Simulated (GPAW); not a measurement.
# O K edge of NaHO (P2_1): cell size and cost

How large a supercell does the O K edge of NaHO (P2_1) need, and what does it cost? The absorber has 1 H at 0.97 Å, 3 Na at 2.30 to 2.38 Å and 2 Na at 2.46 to 2.49 Å (6-fold, site symmetry 1).

The runs were made apart and are set side by side; the one with the holes farthest apart serves as the reference. All curves get a further Gaussian of 1.5 eV full width, so that line shapes and meshes matter less.

## (1) Cost and result by level

| run | hole distance (Å) | k mesh | core time | raw zero (eV) | zero less the added terms (eV) | r.m.s. from the reference after the best shift (%) |
| --- | --- | --- | --- | --- | --- | --- |
| GPAW LDA, 12 atoms | 4.8 | 5×5×5 | 5.9 min | 535.0 | 526.1 | 5 |
| GPAW LDA, 24 atoms | 6.3 | 4×4×3 | 18 min | 535.2 | 526.4 | - |

Times are from shared hosts. The zero: total-energy differences plus the lowest empty eigenvalue of the charged cell, less 8.8 eV, the free-atom term for the hole's spin; LDA puts this hole about 4 eV below PBE, itself good to a few eV.

```csv
E (eV),"GPAW LDA, 12 atoms","GPAW LDA, 24 atoms"
-2.00,0.00,0.00
-1.25,0.00,0.01
-0.50,0.02,0.05
0.25,0.10,0.22
1.00,0.30,0.53
1.75,0.61,0.82
2.50,0.92,1.20
3.25,1.29,1.73
4.00,1.79,2.08
4.75,2.16,2.12
5.50,2.30,2.04
6.25,2.10,1.75
7.00,1.61,1.28
7.75,1.11,0.87
8.50,0.78,0.64
9.25,0.64,0.55
10.00,0.63,0.56
10.75,0.66,0.64
11.50,0.72,0.73
12.25,0.78,0.83
13.00,0.85,0.90
13.75,0.87,0.87
14.50,0.83,0.78
15.25,0.77,0.69
16.00,0.73,0.66
16.75,0.71,0.67
17.50,0.74,0.73
18.25,0.83,0.85
19.00,0.93,0.97
19.75,1.00,1.05
20.50,1.02,1.05
21.25,0.99,0.99
22.00,0.94,0.92
22.75,0.90,0.85
23.50,0.86,0.80
24.25,0.83,0.76
25.00,0.80,0.72
25.75,0.74,0.67
26.50,0.67,0.61
27.25,0.60,0.56
28.00,0.55,0.52
28.75,0.53,0.50
29.50,0.54,0.52
30.25,0.57,0.55
31.00,0.60,0.58
31.75,0.62,0.60
```

## (2) Reading

The smallest cell differs from the reference by 5 % r.m.s. after a shift of 0.6 eV at 0.32 of its cost, so it already gives the shape. Its highest intensity below 16 eV lies at 5.5 eV against 4.5 eV. Whether the reference itself is converged wasn't tested.

 Lifetime broadening is put in by hand, and intensities beyond about 20 eV depend on it. Meshes are coarse enough for small ripples in NaHO (P2_1) and NaHO (P2_1). All cells keep the holes under 6.5 Å apart, so shapes are probably not fully converged. The structures are entries of the Materials Project (computed), used as given.

Wall times in the study that this comes from, which may hold more runs than are used here (GPAW, LDA, NaHO, cutoff 500 eV), on shared hosts:

| run | atoms | k-mesh | spectrum's k-mesh | empty bands | core hole | hardware | wall time |
| --- | --- | --- | --- | --- | --- | --- | --- |
| SCF | 6 | 8×7×5 | – | – | – | 4 MPI ranks of Arm Neoverse V2 | 20 s |
| SCF | 24 | 3×3×3 | – | – | – | 4 MPI ranks of Arm Neoverse V2 | 47 s |
| core-level spectrum | 24 | 3×3×3 | 4×4×3 | 141 | FCH | 4 MPI ranks of Arm Neoverse V2 | 4.6 min |
| SCF | 6 | 8×7×5 | – | – | – | 4 MPI ranks of AMD EPYC 7R43 (Zen 3) | 18 s |
| SCF | 12 | 4×4×4 | – | – | – | 4 MPI ranks of AMD EPYC 7R43 (Zen 3) | 26 s |
| core-level spectrum | 12 | 4×4×4 | 5×5×5 | 72 | FCH | 4 MPI ranks of AMD EPYC 7R43 (Zen 3) | 89 s |

[Logs are printed without paths, hosts, clocks, repeated set-up lines and the standing remarks that a program may print on its own settings, such as how far it seeks lower states.]

[Hosts, paths, dates, database ids (printed as entryN), source tags and the programs' standing remarks are cut or masked in the printed files.]
